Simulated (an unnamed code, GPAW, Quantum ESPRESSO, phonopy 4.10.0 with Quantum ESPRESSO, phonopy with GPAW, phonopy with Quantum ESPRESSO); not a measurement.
# WC (Fm-3m): bases and programs for finite displacements

Wanted: supercells of WC (Fm-3m) of one size, with several sources of forces.

Main program and level: Quantum ESPRESSO 7.5; DFT LDA, plane waves, GBRV ultrasoft pseudopotentials (first level).

## Step 1: Starting point

The structure is cubic, space group Fm-3m (No. 225). Conventional cell: a = 4.385 Å, b = 4.385 Å, c = 4.385 Å, α = 90.00°, β = 90.00°, γ = 90.00°. Nearest to W lie 6 C at 2.19 Å. Nearest to C lie 6 W at 2.19 Å. Farther neighbours are not listed.

## Step 2: A first look

A cheap run with smearing and empty bands tells whether the crystal has a gap, which sets the smearing width and the k meshes later on.

This step: DFT LDA, scalar-relativistic, plane waves, PAW; PAW set soft_1 (unnamed code).

input.yaml reads:

```yaml
crystal:
  lattice:
    - [-2.192684, 0.0, 2.192684]
    - [0.0, 2.192684, 2.192684]
    - [-2.192684, 2.192684, 0.0]
  atoms:
    - { symbol: W, position: [0.0, 0.0, 0.0] }
    - { symbol: C, position: [0.5, 0.5, 0.5] }
kpoints:
  mp_grid: { grid: [8, 8, 8] }
hamiltonian:
  xc: lda
  pseudopotentials: { kind: paw, paw: { folder: soft_1 }, xc_functional: pbe }
scf:
  occupations: { method: gaussian, width: 0.1 }
output:
  forces: true
  stress: true
  eigenvalues: true
```

Started as:

```bash
$ dft run input.yaml --threads 4 --pin off --max-ram 17408MiB --backend cpu --events-out ev --progress --plain --runs-dir out
```

Numbers of over 12 decimals in the logs are rounded to 6 here.

The program printed:

```text
Engine: dft, aarch64-unknown-linux-gnu
Pseudopotentials: kind: paw
Pseudopotential: W, paw, valence charge 14, recommended cutoff 420 eV (normal), soft_1/W.paw
Pseudopotential: C, paw, valence charge 4, recommended cutoff 420 eV (normal), soft_1/C.paw
Functional definition: SPW92
  exchange = slater_x
  correlation = pw_c
Crystal: 2 atoms, lattice volume = 21.084 Å³
Basis set: ecut = 420 eV, 411 PW (Γ)
Bands: 13, of which v1, the nominal top of the filled ones, is band 9 counted from 1 (8 counted from 0)
Symmetry: 48 space group operations
Space group: Fm-3m (ITA 225), of the structure as read, at distance tolerance 2.8e-5 Å
k-points: 29 of 512
Non-local potential: W, projectors of the file, l = 0: 3, l = 1: 2, l = 2: 2, l = 3: 1
Non-local potential: C, projectors of the file, l = 0: 2, l = 1: 2, l = 2: 1
PAW form: soft (Blöchl's): semilocal exchange-correlation on the pseudo side does not see the compensation charge
[...]
E_core_change = 0.346082  (= ΣΔE_core)
  E_smearing   = -0.008616  (= −TS)
  E_closure    = 0.000000  (closes the sum)
  Σ components = -10373.218303   (vs F -10373.218303, Δ=0.00e0)
--- Forces (eV/Å), atoms counted from 1 ---
  atom   1  W      0.00000000     0.00000000    -0.00000000
  atom   2  C     -0.00000000    -0.00000000    -0.00000000
  max |Σ_I F_I| component: 2.24e-30 eV/Å
--- Stress (GPa, compression-positive) ---
      -15.558635       0.000000       0.000000
        0.000000     -15.558635      -0.000000
       -0.000000       0.000000     -15.558635
  P = ⅓ Tr σ = -15.5586 GPa (-155.586 kbar)
--- Band table (eV; the first three rows and the last of 29) ---
  k-point 0: bands = [... 5 lower, 18.5227, 18.5227, 18.5227, 20.2558, 20.2558, 20.2558, 20.3039, 20.3039, ... 4 higher]
  k-point 1: bands = [... 5 lower, 17.2548, 17.7400, 17.7400, 19.2123, 19.2123, 20.7226, 22.9733, 22.9733, ... 4 higher]
  k-point 2: bands = [... 5 lower, 15.1330, 16.1099, 16.1099, 20.2096, 20.2096, 21.3434, 25.9331, 25.9331, ... 4 higher]
  k-point 28: bands = [... 5 lower, 14.9953, 15.2782, 15.2782, 21.7663, 21.7663, 23.5340, 24.7097, 26.2159, ... 4 higher]
[key lines of the parts left out:]
SCF converged after 6 iterations
Free energy (F): -10373.218303 eV
Fermi energy:    21.401808 eV
```

Run time: 0.99 s. Hardware: 4 threads of Arm Neoverse V1, shared host; peak memory 0.26 GiB.

Numbers from this step:

```yaml
pressure: -15.56 GPa
volume_per_atom: 10.54 Å³
gap_on_the_k_mesh: 0 eV
```

No gap opens on this mesh, so smearing is kept; the start stands at -16 GPa.

## Step 3: Relaxing the cell, Quantum ESPRESSO LDA

A level has its own equilibrium cell, which is sought here; levels that aren't relaxed below take the first one's cell. Plane waves with GBRV ultrasoft potentials: the basis doesn't move with the atoms and converges with the cutoff.

This step: DFT LDA, plane waves, GBRV ultrasoft pseudopotentials (Quantum ESPRESSO 7.5).

relax.py reads:

```python
import os
import numpy as np
from ase.io import read, write
from ase.calculators.espresso import Espresso, EspressoProfile
from ase.constraints import FixSymmetry
from ase.optimize import BFGS
from ase.filters import FrechetCellFilter

def calculator(label):
    return Espresso(profile=EspressoProfile(command='mpirun -n 4 pw.x -nk 4', pseudo_dir=os.path.abspath('pseudo')), directory=label,
                    pseudopotentials={'W': 'W.upf', 'C': 'C.upf'}, kpts=(16, 16, 16),
                    input_data=dict(ecutwfc=61.0, ecutrho=366.0, occupations='smearing', smearing='fd', degauss=0.00735, conv_thr=1e-10,
                                    mixing_beta=0.7, electron_maxstep=200, tprnfor=True, tstress=True))

atoms = read('POSCAR')
atoms.set_constraint(FixSymmetry(atoms, symprec=1e-3))
atoms.calc = calculator('relax')
opt = BFGS(FrechetCellFilter(atoms), trajectory='relax.traj')
if not opt.run(fmax=0.002, steps=80):
    raise RuntimeError('relaxation not converged')
print('cell', atoms.cell.cellpar().round(4), 'volume per atom', round(atoms.get_volume() / len(atoms), 4))
```

POSCAR reads:

```
W  C 
 1.0000000000000000
    -2.1926839999999999    0.0000000000000000    2.1926839999999999
     0.0000000000000000    2.1926839999999999    2.1926839999999999
    -2.1926839999999999    2.1926839999999999    0.0000000000000000
 W   C  
   1   1
Direct
 -0.0000000000000000  0.0000000000000000 -0.0000000000000000
  0.5000000000000000  0.5000000000000000  0.5000000000000000
```

Started as:

```bash
$ python relax.py
```

The program printed:

```text
[clock times left out]
Step          Energy          fmax
BFGS:    0    -2322.923596        0.978997
BFGS:    1    -2322.953895        0.478261
BFGS:    2    -2322.962772        0.023746
BFGS:    3    -2322.962803        0.000530
cell [ 3.0598  3.0598  3.0598 60.     60.     60.    ] volume per atom 10.1281
```

Relaxation path:

| step | energy less that of the first step (eV) | volume (Å³) |
| --- | --- | --- |
| 1 | 0.0000 | 21.08 |
| 2 | -0.0303 | 20.65 |
| 3 | -0.0392 | 20.24 |
| 4 | -0.0392 | 20.26 |

| conventional cell, symmetrised | before | after | change |
| --- | --- | --- | --- |
| a (Å) | 4.385 | 4.327 | -1.3 % |
| b (Å) | 4.385 | 4.327 | -1.3 % |
| c (Å) | 4.385 | 4.327 | -1.3 % |
| volume (Å³/atom) | 10.54 | 10.13 | -3.9 % |

Final coordinates:

```xyz
2
Lattice="-2.1636 0.0000 2.1636 0.0000 2.1636 2.1636 -2.1636 2.1636 0.0000" Properties=species:S:1:pos:R:3 pbc="T T T"
W     0.0000    0.0000    0.0000
C    -2.1636    2.1636    2.1636
```

Worked out from the results:

| Item | Value |
| --- | --- |
| volume per atom | 10.13 Å³ |

The cutoff is raised for this step, since the stress converges more slowly than the forces and a low one would shrink the cell.

## Step 4: Forces on displaced supercells, Quantum ESPRESSO LDA (own cell)

Moving one atom of a 2×2×2 supercell by 0.02 Å and reading all forces gives a row of force constants; symmetry keeps the number of cells small.

forces.py reads:

```python
import os
import numpy as np
from ase.io import read, write
from ase.calculators.espresso import Espresso, EspressoProfile
from glob import glob

def calculator(label):
    return Espresso(profile=EspressoProfile(command='mpirun -n 4 pw.x -nk 4', pseudo_dir=os.path.abspath('pseudo')), directory=label,
                    pseudopotentials={'W': 'W.upf', 'C': 'C.upf'}, kpts=(7, 7, 7),
                    input_data=dict(ecutwfc=45.0, ecutrho=270.0, occupations='smearing', smearing='fd', degauss=0.00735, conv_thr=1e-10,
                                    mixing_beta=0.7, electron_maxstep=200, tprnfor=True, tstress=False))

forces = []
for name in sorted(glob('POSCAR-*')):
    atoms = read(name, format='vasp')
    atoms.calc = calculator(name.replace('POSCAR', 'disp'))
    forces.append(atoms.get_forces())
    print(name, 'energy', round(atoms.get_potential_energy(), 6), 'eV  largest force', round(float(abs(forces[-1]).max()), 5), 'eV/A', flush=True)
np.save('forces.npy', np.array(forces))
```

POSCAR reads:

```
W  C 
 1.0000000000000000
    -2.1635934999999997    0.0000000000000000    2.1635935000000006
     0.0000000000000000    2.1635935000000002    2.1635935000000002
    -2.1635934999999997    2.1635935000000011    0.0000000000000000
 W   C  
   1   1
Direct
  0.0000000000000000  0.0000000000000000 -0.0000000000000000
  0.5000000000000000  0.4999999999999999  0.5000000000000001
```

displace.py reads:

```python
import phonopy
from phonopy.interface.calculator import read_crystal_structure, write_supercells_with_displacements

cell, info = read_crystal_structure('POSCAR', interface_mode='vasp')
ph = phonopy.Phonopy(cell, supercell_matrix=[2, 2, 2], primitive_matrix='P')
ph.generate_displacements(distance=0.02)
write_supercells_with_displacements('vasp', ph.supercell, ph.supercells_with_displacements)
ph.save('phonopy_disp.yaml')
print(len(ph.supercells_with_displacements), 'displaced supercells of', len(ph.supercell), 'atoms')
```

Started as:

```bash
$ python displace.py
$ python forces.py
```

The program printed:

```text
POSCAR-001 energy -18583.466533 eV  largest force 0.08715 eV/A
POSCAR-002 energy -18583.464659 eV  largest force 0.2168 eV/A
```

The largest force components lie between 0.087 and 0.22 eV/Å. The forces are taken at 45 Ry, well under the cutoff of the relaxation, so they carry a larger basis error.

## Step 5: Force constants by phonopy, Quantum ESPRESSO LDA (own cell)

Forces over shifts give the constants, symmetry fills in the rest, and the drift of the forces is removed so that the acoustic modes vanish at Γ. Only wavevectors that fit the supercell are exact.

phonons.py reads:

```python
import numpy as np
import phonopy

ph = phonopy.load('phonopy_disp.yaml', produce_fc=False, is_nac=False)
f = np.load('forces.npy')
ph.forces = f - f.mean(axis=1, keepdims=True)
ph.produce_force_constants()
ph.symmetrize_force_constants()
ph.run_mesh([2, 2, 2], is_gamma_center=True)
for q, w, x in zip(ph.mesh.qpoints, ph.mesh.weights, ph.mesh.frequencies):
    print('q', np.round(q, 4), 'weight', w, 'THz', np.round(x, 3))
ph.run_mesh([15, 15, 15], is_gamma_center=True)
ph.run_thermal_properties(temperatures=[100, 300], cutoff_frequency=0.05)
for t, F, S, C in zip(*ph.thermal_properties.thermal_properties):
    print(f'T {t:.0f} K  F {F:.3f} kJ/mol  S {S:.3f} J/K/mol  Cv {C:.3f} J/K/mol')
```

Started as:

```bash
$ python phonons.py
```

The program printed:

```text
q [0. 0. 0.] weight 1 THz [-0.    -0.     0.    12.967 12.967 12.967]
q [-0.5  0.   0. ] weight 4 THz [ 1.417  1.417  4.154 18.972 18.972 21.191]
q [-0.5 -0.5  0. ] weight 3 THz [-4.554  0.804  0.804 16.544 16.611 16.611]
T 100 K  F 10.499 kJ/mol  S 21.116 J/K/mol  Cv 16.495 J/K/mol
T 300 K  F 3.641 kJ/mol  S 45.768 J/K/mol  Cv 30.834 J/K/mol
```

Worked out from the results:

| Property | Result |
| --- | --- |
| share of modes beyond 3i cm⁻¹ on the dense interpolated mesh | 0.1444 |
| lowest frequency on the path | -151.9 cm⁻¹ |
| highest optical zone-centre mode (no LO-TO term) | 432.6 cm⁻¹ |
| lowest optical zone-centre mode | 432.6 cm⁻¹ |
| lowest mode on the q mesh (acoustic ones at the zone centre apart) | -151.9 cm⁻¹ |

No LO-TO term; unit eigenvectors of the mass-weighted matrix. The modes at Γ (shares of kinetic energy by element, %):

| mode | frequency (cm⁻¹) | symmetry | W % | C % |
| --- | --- | --- | --- | --- |
| 1 | 0.0 | T1u | 94 | 6 |
| 2 | 0.0 | T1u | 94 | 6 |
| 3 | 0.0 | T1u | 94 | 6 |
| 4 | 432.6 | T1u | 6 | 94 |
| 5 | 432.6 | T1u | 6 | 94 |
| 6 | 432.6 | T1u | 6 | 94 |

Displacements in mode 4 (432.6 cm⁻¹), the largest set to 1:
```
W1   0.00 -0.01 -0.07
C2   0.00  0.09  1.00
```

Frequencies (cm⁻¹) at each irreducible wavevector; negative means imaginary. Frequencies by wavevector:

| q (fractions) | star | mode 1 | mode 2 | mode 3 | mode 4 | mode 5 | mode 6 |
| --- | --- | --- | --- | --- | --- | --- | --- |
| 0 0 0 | 1 | 0 | 0 | 0 | 432.6 | 432.6 | 432.6 |
| -0.5 0 0 | 4 | 47.26 | 47.26 | 138.6 | 632.9 | 632.9 | 706.8 |
| -0.5 -0.5 0 | 3 | -151.9 | 26.8 | 26.8 | 551.8 | 554.1 | 554.1 |

Phonopy, no LO-TO term. Phonon branches along the path, in cm⁻¹:

| point | branch 1 | branch 2 | branch 3 | branch 4 | branch 5 | branch 6 |
| --- | --- | --- | --- | --- | --- | --- |
| Γ | 0 | 0 | 0 | 432 | 432 | 432 |
| halfway | 45 | 45 | 61 | 536 | 550 | 550 |
| X | -152 | 27 | 27 | 552 | 554 | 554 |
| halfway | -143 | 36 | 57 | 562 | 566 | 571 |
| U | -118 | 46 | 91 | 581 | 597 | 608 |
| jump to K | -118 | 46 | 91 | 581 | 597 | 608 |
| halfway | 27 | 59 | 115 | 552 | 586 | 601 |
| Γ | 0 | 0 | 0 | 432 | 432 | 432 |
| halfway | 58 | 58 | 111 | 540 | 540 | 584 |
| L | 47 | 47 | 139 | 633 | 633 | 707 |
| halfway | -48 | -12 | 117 | 607 | 616 | 661 |
| W | -94 | -94 | 118 | 592 | 600 | 600 |
| halfway | -134 | -42 | 88 | 573 | 576 | 578 |
| X | -152 | 27 | 27 | 552 | 554 | 554 |

The phonon branches as a text plot (rows in cm⁻¹):

```
    689 |                                      *******
    653 |                   ***               *       *
    617 |                ********            * *************
    582 |        *     ***********          ***        ********
    546 |     **********        ***        **                  **
    510 |    **                  ***      **
    474 |  **                      **    **
    438 |***                        *****
    403 |
    367 |
    331 |
    295 |
    260 |
    224 |
    188 |
    152 |                                       ****
    116 |                 ********         *****    *********
     81 |   ***         **        **     **                  **
     45 | *********** ***************** **************         **
      9 |***         *               ***                       **
    -27 |       *              *                     **       *
    -62 |        *           **                       ***   **
    -98 |         *       ***                           *****
   -134 |          *******                                   ****
         Γ           X  U|K            Γ         L        W     X
```

The phonon density of states has structure finer than the step of the table below, so its rows give means over 25 cm⁻¹, whole bins alone (the curve runs from -160 to 737 cm⁻¹). Peaks (cm⁻¹: height): C 590.0: 0.0364; W -58.9: 0.0088, 48.3: 0.0389, 116.0: 0.0256.

Phonopy on the run's constants, 21x21x21 mesh, Gaussian sigma 6.4 cm-1. Table of phonon density of states by wavenumber; means over each step; values in 1/cm⁻¹/cell:

| wavenumber (cm⁻¹) | C | W |
| --- | --- | --- |
| -125 | 1.8e-4 | 0.00351 |
| -100 | 2.2e-4 | 0.00571 |
| -75 | 2.3e-4 | 0.00763 |
| -50 | 2.0e-4 | 0.00828 |
| -25 | 1.4e-4 | 0.00636 |
| 0 | 5.7e-5 | 0.00264 |
| 25 | 3.1e-4 | 0.0133 |
| 50 | 4.9e-4 | 0.0301 |
| 75 | 1.5e-4 | 0.00772 |
| 100 | 1.6e-4 | 0.0164 |
| 125 | 6.5e-5 | 0.0145 |
| 150 | 1.8e-6 | 6.1e-4 |
| 175 | 0 | 0 |
| 200 | 0 | 0 |
| 225 | 0 | 0 |
| 250 | 0 | 0 |
| 275 | 0 | 0 |
| 300 | 0 | 0 |
| 325 | 0 | 0 |
| 350 | 0 | 0 |
| 375 | 0 | 0 |
| 400 | 0 | 0 |
| 425 | 9.6e-5 | 4.4e-6 |
| 450 | 8.3e-4 | 4.0e-5 |
| 475 | 0.00163 | 5.5e-5 |
| 500 | 0.00265 | 6.2e-5 |
| 525 | 0.00429 | 7.8e-5 |
| 550 | 0.0110 | 2.8e-4 |
| 575 | 0.0270 | 6.6e-4 |
| 600 | 0.0346 | 6.7e-4 |
| 625 | 0.0222 | 3.3e-4 |
| 650 | 0.00794 | 6.7e-5 |
| 675 | 0.00399 | 2.0e-5 |
| 700 | 0.00139 | 2.8e-6 |

The thermal lines of the log leave the imaginary modes out and are not taken as results.

The lowest mode on the 2×2×2 mesh, acoustic ones at Γ apart, is imaginary, 152i cm⁻¹.

## Step 6: Forces on displaced supercells, GPAW LDA szp(dzp)

Atomic orbitals (szp(dzp)) on a grid make a smaller and less complete basis than plane waves.

This step: DFT LDA, scalar-relativistic, numerical atomic orbitals (szp(dzp)), GPAW PAW setups (GPAW 26.7.0).

forces.py reads:

```python
import os
import numpy as np
from ase.io import read, write
from gpaw import GPAW, FermiDirac
from glob import glob
from ase.parallel import parprint, world

def calculator(label):
    return GPAW(mode='lcao', basis='szp(dzp)', h=0.14, xc='LDA', kpts={'size': (7, 7, 7), 'gamma': True},
                occupations=FermiDirac(0.1), convergence={'density': 1e-7}, maxiter=200, txt=label + '.txt')

forces = []
for name in sorted(glob('POSCAR-*')):
    atoms = read(name, format='vasp')
    atoms.calc = calculator(name.replace('POSCAR', 'disp'))
    forces.append(atoms.get_forces())
    parprint(name, 'energy', round(atoms.get_potential_energy(), 6), 'eV  largest force', round(float(abs(forces[-1]).max()), 5), 'eV/A', flush=True)
if world.rank == 0:
    np.save('forces.npy', np.array(forces))
```

POSCAR is that of step 4.

displace.py is that of step 4.

Started as:

```bash
$ python displace.py
$ mpirun -n 4 gpaw python forces.py
```

The program printed:

```text
POSCAR-001 energy -173.955664 eV  largest force 0.08787 eV/A
POSCAR-002 energy -173.954921 eV  largest force 0.22667 eV/A
```

Numbers from this step:

```
net force left over, by displaced cell : 0.0014, 0.01085 eV/Å
```

The largest force components lie between 0.088 and 0.23 eV/Å.

[end of part 1 of 2]

[Host names and launcher messages were left out of these logs when they were recorded.]

[Logs are printed without paths, hosts, clocks, repeated set-up lines and the standing remarks that a program may print on its own settings, such as how far it seeks lower states.]

[Hosts, paths, dates, database ids (printed as entryN), source tags and the programs' standing remarks are cut or masked in the printed files.]
